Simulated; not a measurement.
# Formation energy and levels of the vacancy V_O (site 2) in B2O3 (Cmc2_1)

Charge states of V_O (site 2) in B2O3 (Cmc2_1), set against the band edges. Model: a cell of 40 host atoms with 1 O taken out.

Method: place-levels on HSE06 runs: charge-transition levels and formation energies with image-charge correction and potential alignment at the atomic sites.

**1. The structure**

The cell holds 39 atoms: 16 B and 23 O. Its edges and angles: a = 6.203 Å, b = 8.851 Å, c = 9.090 Å, α = 40.4°, β = 67.7°, γ = 71.9°. It derives from B2O3 (space group Cmc2_1). Nearest the centre at fractional (0.371, 0.711, 0.499): B3 at 1.50 Å, B10 at 1.51 Å, B6 at 1.51 Å, O22 at 2.37 Å, O38 at 2.39 Å, O37 at 2.39 Å, O35 at 2.40 Å, O32 at 2.40 Å.

Screening for the image-charge correction: ε∞ = (3.12, 2.97, 3.02), ε0 = (6.32, 6.24, 6.26), from a response run on this crystal (DFPT, PBEsol) at that run's own cell.

The cell's shortest repeat is 6.2 Å.

**2. The runs of each charge state**

Levels follow from differences of total energies between charge states.

The cell holds 1 electron fewer than the neutral one, with a uniform background that keeps it neutral on the whole. The electron count is odd, so at least one spin is unpaired; this run locks the moment at 1 μB.

One state's input; the others differ in charge, spin, start and seed, and in occupations where the table says so.

The input, qp1_M1.ideal/input.yaml:

```yaml
crystal:
  lattice:
    - [0.0, -4.62425029, -4.13440522]
    - [7.82613652, 0.0, -4.13440522]
    - [7.82613652, -4.62425029, 0.0]
  atoms:
    - { symbol: B, position: [0.05418, 0.378129, 0.287008] }
    - { symbol: B, position: [0.05418, 0.378129, 0.787008] }
    - { symbol: B, position: [0.55418, 0.878129, 0.287008] }
    - { symbol: B, position: [0.55418, 0.878129, 0.787008] }
    - { symbol: B, position: [0.128129, 0.80418, 0.030683] }
    - { symbol: B, position: [0.128129, 0.80418, 0.530683] }
    - { symbol: B, position: [0.628129, 0.30418, 0.030683] }
    - { symbol: B, position: [0.628129, 0.30418, 0.530683] }
    - { symbol: B, position: [0.462992, 0.469317, 0.19582] }
    - { symbol: B, position: [0.462992, 0.469317, 0.69582] }
    - { symbol: B, position: [0.962992, 0.969317, 0.19582] }
    - { symbol: B, position: [0.962992, 0.969317, 0.69582] }
    - { symbol: B, position: [0.219317, 0.212992, 0.121871] }
    - { symbol: B, position: [0.219317, 0.212992, 0.621871] }
    - { symbol: B, position: [0.719317, 0.712992, 0.121871] }
    - { symbol: B, position: [0.719317, 0.712992, 0.621871] }
    - { symbol: O, position: [0.127588, 0.372402, 0.127598] }
    - { symbol: O, position: [0.127588, 0.372402, 0.627598] }
    - { symbol: O, position: [0.627588, 0.872402, 0.127598] }
    - { symbol: O, position: [0.627588, 0.872402, 0.627598] }
    - { symbol: O, position: [0.122402, 0.877588, 0.122412] }
    - { symbol: O, position: [0.122402, 0.877588, 0.622412] }
    - { symbol: O, position: [0.622402, 0.377588, 0.122412] }
    - { symbol: O, position: [0.622402, 0.377588, 0.622412] }
    - { symbol: O, position: [0.460547, 0.120849, 0.169746] }
    - { symbol: O, position: [0.460547, 0.120849, 0.669746] }
    - { symbol: O, position: [0.960547, 0.620849, 0.169746] }
    - { symbol: O, position: [0.960547, 0.620849, 0.669746] }
    - { symbol: O, position: [0.370849, 0.710547, 0.498859] }
    - { symbol: O, position: [0.370849, 0.710547, 0.998859] }
    - { symbol: O, position: [0.870849, 0.210547, 0.498859] }
    - { symbol: O, position: [0.870849, 0.210547, 0.998859] }
    - { symbol: O, position: [0.080254, 0.001141, 0.289453] }
    - { symbol: O, position: [0.080254, 0.001141, 0.789453] }
    - { symbol: O, position: [0.580254, 0.501141, 0.289453] }
    - { symbol: O, position: [0.580254, 0.501141, 0.789453] }
    - { symbol: O, position: [0.251141, 0.330254, 0.379151] }
    - { symbol: O, position: [0.251141, 0.330254, 0.879151] }
    - { symbol: O, position: [0.751141, 0.830254, 0.379151] }
    - { symbol: O, position: [0.751141, 0.830254, 0.879151] }
  supercell: [1, 1, 1]
  defects: [{ vacancy: 28 }]
total_charge: 1
basis:
  ecutwfc: 420
  xc_grid: 2
hamiltonian:
  xc: pbesol
kpoints:
  mp_grid: { grid: [1, 1, 1] }
magnetization:
  spin_polarized: true
  initial_magnetization: 1
  spin_locking: { lock_magnetization: hard }
scf:
  occupations: { method: fermi_dirac, width: 0.01 }
  max_iter: 80
output:
  forces: true
  charged_corrections:
    epsilon: [3.12, 2.97, 3.02]
    static_epsilon: [6.32, 6.24, 6.26]
    defect_position: [0.370849, 0.710547, 0.498859]
  eigenvalues: true
checkpoint:
  write: "../qp1_M1.ideal.run"
  compress: false
  write_wavefunctions: false
  write_every: 100000
```

On the command line:

```
$ dft run input.yaml --threads 4 --pin off --max-ram 9420MiB --backend cpu --events-out ev --progress --plain --runs-dir out
```

Exact exchange opens the gap and lessens the self-interaction that spreads bound carriers; this run is a single point, since a relaxation would cost many times more.

The run of this state that the levels use, under HSE06:

The input, qp1_M1.hyb/input.yaml:

```yaml
crystal:
  checkpoint: "../qp1_M1.relax.run"
  host: checkpoint
total_charge: 1
basis:
  ecutwfc: 420
  xc_grid: 2
hamiltonian:
  xc: hse06
kpoints:
  mp_grid: { grid: [1, 1, 1] }
magnetization:
  spin_polarized: true
  initial_magnetization: 1
  spin_locking: { lock_magnetization: hard }
scf:
  occupations: { method: fixed }
  max_iter: 80
output:
  forces: true
  charged_corrections:
    epsilon: [3.12, 2.97, 3.02]
    static_epsilon: [6.32, 6.24, 6.26]
    defect_position: [0.370849, 0.710547, 0.498859]
  eigenvalues: true
  eigenstates: { localisation: true }
  populations: true
  efg: {}
  write_density: true
  write_potential: true
  volumetric_format: npy
checkpoint:
  read: "../qp1_M1.relax.run"
  write: "../qp1_M1.hyb.run"
  compress: false
  write_wavefunctions: false
  write_every: 100000
```

First single points under PBEsol at the zone centre alone; times on 4 threads of Arm Neoverse V1, shared host:

| charge | moment (μB) | occupations | outcome | time |
| --- | --- | --- | --- | --- |
| 0 | 0 | fermi-dirac | converged | 2.8 s |
| +1 | 1 | fermi-dirac | converged | 4.5 s |
| +2 | 0 | fermi-dirac | converged | 2.7 s |

Relaxations under PBEsol at the zone centre alone; times on 4 threads of Arm Neoverse V1, shared host:

| charge | moment (μB) | occupations | outcome | steps | largest displacement against the far atoms (Å) | time |
| --- | --- | --- | --- | --- | --- | --- |
| 0 | 0 | fixed | converged | 8 | 0.17 | 10 s |
| +1 | 1 | fixed | converged | 7 | 0.21 | 18 s |
| +2 | 0 | fixed | converged | 7 | 0.47 | 9.5 s |

Single points under HSE06 at the zone centre alone; times on 4 threads of Arm Neoverse V1, shared host:

| charge | moment (μB) | occupations | outcome | time |
| --- | --- | --- | --- | --- |
| 0 | 0 | fixed | converged | 18 s |
| +1 | 1 | fixed | converged | 50 s |
| +2 | 0 | fixed | converged | 18 s |

Distances (Å) from the ideal centre to the nearest atoms after relaxation with PBEsol:

| charge | moment (μB) | 1. | 2. | 3. | 4. | 5. | 6. |
| --- | --- | --- | --- | --- | --- | --- | --- |
| 0 | 0 | B 1.37 | B 1.41 | B 1.45 | O 2.29 | O 2.31 | O 2.32 |
| +1 | 1 | B 1.58 | B 1.71 | B 1.72 | O 2.35 | O 2.36 | O 2.36 |
| +2 | 0 | B 1.85 | B 1.95 | B 1.98 | O 2.34 | O 2.34 | O 2.36 |

**3. place-levels, PBEsol, the zone centre alone**

The input, levels.relax.yaml:

```yaml
host:
  run: host.relax.run
states: [q0.relax.run, qp1_M1.relax.run, qp2.relax.run]
chemical_potentials:
  O:
    energy: -558.282649
    dataset: "<sha256 of the dataset>"
```

On the command line:

```
$ dft place-levels levels.relax.yaml -- --threads 4 --pin off --max-ram 9420MiB
```

Numbers of over 12 decimals in the logs are rounded to 6 here.

What it wrote:

```text
(+2/+1) 2.458 eV above the valence edge, 5.948 eV under the conduction edge; not on the lower envelope
(+1/0) 1.849 eV above the valence edge, 6.556 eV under the conduction edge; not on the lower envelope
(+2/0) 2.153 eV above the valence edge, 6.252 eV under the conduction edge: charges between them are lowest nowhere
formation energy of charge +2: +2.356 eV with the Fermi level at the valence edge
formation energy of charge +1: +4.814 eV with the Fermi level at the valence edge
formation energy of charge 0: +6.663 eV with the Fermi level at the valence edge
  edges by pbesol, gap 8.405 eV; the host is sampled to repeats of 6.20 Å
[... the lines on each state left out ...]
```

Run time: 0.11 s. Hardware: 4 threads of Arm Neoverse V1, shared host.

Under PBEsol the gap is 8.41 eV, (+2/+1) 2.46, (+1/0) 1.85 eV; the steps are inverted, so the lowest state changes at (+2/0) 2.15 eV.

**4. place-levels, PBEsol, one point at (¼, ¼, ¼)**

The energy is taken again at one point at (¼, ¼, ¼), on the same structure.

qp1_M1.quarter/input.yaml, as its differences from qp1_M1.hyb/input.yaml of step 2:

```diff
@@ -8,5 +8,5 @@
 hamiltonian:
-  xc: hse06
+  xc: pbesol
 kpoints:
-  mp_grid: { grid: [1, 1, 1] }
+  mp_grid: { grid: [1, 1, 1], shift: [0.25, 0.25, 0.25] }
 magnetization:
@@ -33,3 +33,3 @@
   read: "../qp1_M1.relax.run"
-  write: "../qp1_M1.hyb.run"
+  write: "../qp1_M1.quarter.run"
   compress: false
```

The job ended after 12 s (4 threads; peak memory 0.76 GiB).

The input, levels.quarter.yaml:

```yaml
host:
  run: host.quarter.run
states: [q0.quarter.run, qp1_M1.quarter.run, qp2.quarter.run]
geometry_from:
  q0.quarter.run: q0.relax.run
  qp1_M1.quarter.run: qp1_M1.relax.run
  qp2.quarter.run: qp2.relax.run
  host.quarter.run: host.relax.run
chemical_potentials:
  O:
    energy: -558.282649
    dataset: "<sha256 of the dataset>"
```

On the command line:

```
$ dft place-levels levels.quarter.yaml -- --threads 4 --pin off --max-ram 9420MiB
```

What it wrote:

```text
[...]
formation energy of charge +2: +2.298 eV with the Fermi level at the valence edge
formation energy of charge +1: +4.860 eV with the Fermi level at the valence edge
formation energy of charge 0: +6.827 eV with the Fermi level at the valence edge
  edges by pbesol, gap 8.413 eV; the host is sampled to repeats of 6.20 Å
[... the lines on each state left out ...]
```

Run time: 0.19 s. Hardware: 4 threads.

Under PBEsol the gap is 8.41 eV, (+2/+1) 2.56, (+1/0) 1.97 eV; the steps are inverted, so the lowest state changes at (+2/0) 2.26 eV; the stage before (PBEsol, at other k-points) gave a gap of 8.41 eV and levels within 0.12 eV of these.

**5. place-levels, PBEsol, a 2×2×2 shifted mesh**

The energy is taken again at a 2×2×2 shifted mesh, on the same structure.

The input, qp1_M1.mesh/input.yaml:

```yaml
crystal:
  checkpoint: "../qp1_M1.relax.run"
  host: checkpoint
total_charge: 1
basis:
  ecutwfc: 420
  xc_grid: 2
hamiltonian:
  xc: pbesol
kpoints:
  mp_grid: { grid: [2, 2, 2], shift: [0.5, 0.5, 0.5] }
magnetization:
  spin_polarized: true
  initial_magnetization: 1
  spin_locking: { lock_magnetization: hard }
scf:
  occupations: { method: fixed }
  max_iter: 80
output:
  forces: true
  charged_corrections:
    epsilon: [3.12, 2.97, 3.02]
    static_epsilon: [6.32, 6.24, 6.26]
    defect_position: [0.370849, 0.710547, 0.498859]
  eigenvalues: true
checkpoint:
  read: "../qp1_M1.relax.run"
  write: "../qp1_M1.mesh.run"
  compress: false
  write_wavefunctions: false
  write_every: 100000
```

Wall time 20 s (4 threads); peak memory 1.1 GiB.

The input, levels.mesh.yaml:

```yaml
host:
  run: host.mesh.run
states: [q0.mesh.run, qp1_M1.mesh.run, qp2.mesh.run]
geometry_from:
  q0.mesh.run: q0.relax.run
  qp1_M1.mesh.run: qp1_M1.relax.run
  qp2.mesh.run: qp2.relax.run
  host.mesh.run: host.relax.run
chemical_potentials:
  O:
    energy: -558.282649
    dataset: "<sha256 of the dataset>"
```

On the command line:

```
$ dft place-levels levels.mesh.yaml -- --threads 4 --pin off --max-ram 9420MiB
```

What it wrote:

```text
[...]
formation energy of charge +2: +2.253 eV with the Fermi level at the valence edge
formation energy of charge +1: +4.867 eV with the Fermi level at the valence edge
formation energy of charge 0: +6.926 eV with the Fermi level at the valence edge
  edges by pbesol, gap 8.419 eV; the host is sampled to repeats of 12.41 Å
[... the lines on each state left out ...]
```

It took 0.19 s on 4 threads.

Under PBEsol the gap is 8.42 eV, (+2/+1) 2.61, (+1/0) 2.06 eV; the steps are inverted, so the lowest state changes at (+2/0) 2.34 eV; the stage before (PBEsol, at other k-points) gave a gap of 8.41 eV and levels within 0.09 eV of these.

**6. A changed set-up**

In this try the input is made faulty on purpose, to show what that does.

Another version of the file is tried.

levels.mesh.try.yaml is levels.mesh.yaml with these lines changed:

```diff
-  run: host.mesh.run
+  run: q0.mesh.run
-  host.mesh.run: host.relax.run
```

On the command line:

```
$ dft place-levels levels.mesh.try.yaml -- --threads 4 --pin off --max-ram 9420MiB
```

What it wrote:

```text
Error: states: the alignment at the far atoms does not stand for every charged run (states[1] (qp1_M1.mesh.run): the host's input states another crystal for its own host (crystal.defects, crystal.host), or one that it stands over 0.0002 Å off (half a bond, [...]
```

Elapsed: 0.16 s, on 4 threads of Arm Neoverse V1, shared host.

The change: a defect cell named as host.

The command refused this file.

**7. Levels against the band edges, PBEsol, a 2×2×2 Γ-centred mesh**

The energy is taken again at a 2×2×2 Γ-centred mesh, on the same structure.

qp1_M1.mesh0/input.yaml, as its differences from qp1_M1.mesh/input.yaml of step 5:

```diff
@@ -10,3 +10,3 @@
 kpoints:
-  mp_grid: { grid: [2, 2, 2], shift: [0.5, 0.5, 0.5] }
+  mp_grid: { grid: [2, 2, 2] }
 magnetization:
@@ -27,3 +27,3 @@
   read: "../qp1_M1.relax.run"
-  write: "../qp1_M1.mesh.run"
+  write: "../qp1_M1.mesh0.run"
   compress: false
```

The job ended after 18 s (4 threads; peak memory 1.4 GiB).

The input, levels.mesh0.yaml:

```yaml
host:
  run: host.mesh0.run
states: [q0.mesh0.run, qp1_M1.mesh0.run, qp2.mesh0.run]
geometry_from:
  q0.mesh0.run: q0.relax.run
  qp1_M1.mesh0.run: qp1_M1.relax.run
  qp2.mesh0.run: qp2.relax.run
  host.mesh0.run: host.relax.run
chemical_potentials:
  O:
    energy: -558.282649
    dataset: "<sha256 of the dataset>"
```

On the command line:

```
$ dft place-levels levels.mesh0.yaml -- --threads 4 --pin off --max-ram 9420MiB
```

What it wrote:

```text
[...]
formation energy of charge +2: +2.255 eV with the Fermi level at the valence edge
formation energy of charge +1: +4.867 eV with the Fermi level at the valence edge
formation energy of charge 0: +6.925 eV with the Fermi level at the valence edge
  edges by pbesol, gap 8.419 eV; the host is sampled to repeats of 12.41 Å
[... the lines on each state left out ...]
```

Run time: 0.2 s. Hardware: 4 threads.

Under PBEsol the gap is 8.42 eV, (+2/+1) 2.61, (+1/0) 2.06 eV; the steps are inverted, so the lowest state changes at (+2/0) 2.34 eV.

**8. place-levels, PBEsol, a 3×3×3 Γ-centred mesh**

The energy is taken again at a 3×3×3 Γ-centred mesh, on the same structure.

qp1_M1.mesh3/input.yaml, as its differences from qp1_M1.mesh0/input.yaml of step 7:

```diff
@@ -10,3 +10,3 @@
 kpoints:
-  mp_grid: { grid: [2, 2, 2] }
+  mp_grid: { grid: [3, 3, 3] }
 magnetization:
@@ -27,3 +27,3 @@
   read: "../qp1_M1.relax.run"
-  write: "../qp1_M1.mesh0.run"
+  write: "../qp1_M1.mesh3.run"
   compress: false
```

Wall time 62 s (4 threads); peak memory 1.6 GiB; 4 min of CPU time.

The input, levels.mesh3.yaml:

```yaml
host:
  run: host.mesh3.run
states: [q0.mesh3.run, qp1_M1.mesh3.run, qp2.mesh3.run]
geometry_from:
  q0.mesh3.run: q0.relax.run
  qp1_M1.mesh3.run: qp1_M1.relax.run
  qp2.mesh3.run: qp2.relax.run
  host.mesh3.run: host.relax.run
chemical_potentials:
  O:
    energy: -558.282649
    dataset: "<sha256 of the dataset>"
```

On the command line:

```
$ dft place-levels levels.mesh3.yaml -- --threads 4 --pin off --max-ram 9420MiB
```

What it wrote:

```text
[...]
formation energy of charge +2: +2.253 eV with the Fermi level at the valence edge
formation energy of charge +1: +4.867 eV with the Fermi level at the valence edge
formation energy of charge 0: +6.926 eV with the Fermi level at the valence edge
  edges by pbesol, gap 8.419 eV; the host is sampled to repeats of 18.61 Å
[... the lines on each state left out ...]
```

Wall time 0.22 s (4 threads).

Under PBEsol the gap is 8.42 eV, (+2/+1) 2.61, (+1/0) 2.06 eV; the steps are inverted, so the lowest state changes at (+2/0) 2.34 eV; the stage before (PBEsol, at other k-points) gave a gap of 8.42 eV and levels within 0.00 eV of these.

**9. What a wrong or other choice does**

A choice is tested by changing it alone.

levels.mesh3.try.yaml is levels.mesh3.yaml with these lines changed:

```diff
+epsilon: 500.0
+static_epsilon: 500.0
```

On the command line:

```
$ dft place-levels levels.mesh3.try.yaml -- --threads 4 --pin off --max-ram 9420MiB
```

What it wrote:

```text
[...]
formation energy of charge +2: +1.119 eV with the Fermi level at the valence edge
formation energy of charge +1: +4.584 eV with the Fermi level at the valence edge
formation energy of charge 0: +6.926 eV with the Fermi level at the valence edge
  edges by pbesol, gap 8.419 eV; the host is sampled to repeats of 18.61 Å
[... the lines on each state left out ...]
```

Elapsed: 0.21 s, on 4 threads of Arm Neoverse V1, shared host.

The change: a very large dielectric constant, which removes the point-charge term and changes the alignment.

Levels in eV above the valence top; the changed ones are not the defect's:

|  | gap (eV) | (+2/+1) | (+1/0) |
| --- | --- | --- | --- |
| changed | 8.42 | 3.46 | 2.34 |
| as set up | 8.42 | 2.61 | 2.06 |

The largest shift is 0.85 eV.

[end of part 1 of 2]

[Logs are printed without paths, hosts, clocks, repeated set-up lines and the standing remarks that a program may print on its own settings, such as how far it seeks lower states.]

[Hosts, paths, dates, database ids (printed as entryN), source tags and the programs' standing remarks are cut or masked in the printed files.]

[Where a table of states has a column of steps, it counts the stored structures, which are thinned; the runs took as many ionic steps or more.]

[A defect's name tells the site on which it was built; relaxed atoms can leave that site.]

[For some hosts the program warned that the k-mesh of the response run may be too coarse for force constants and the static dielectric constant; such warnings are not shown here.]
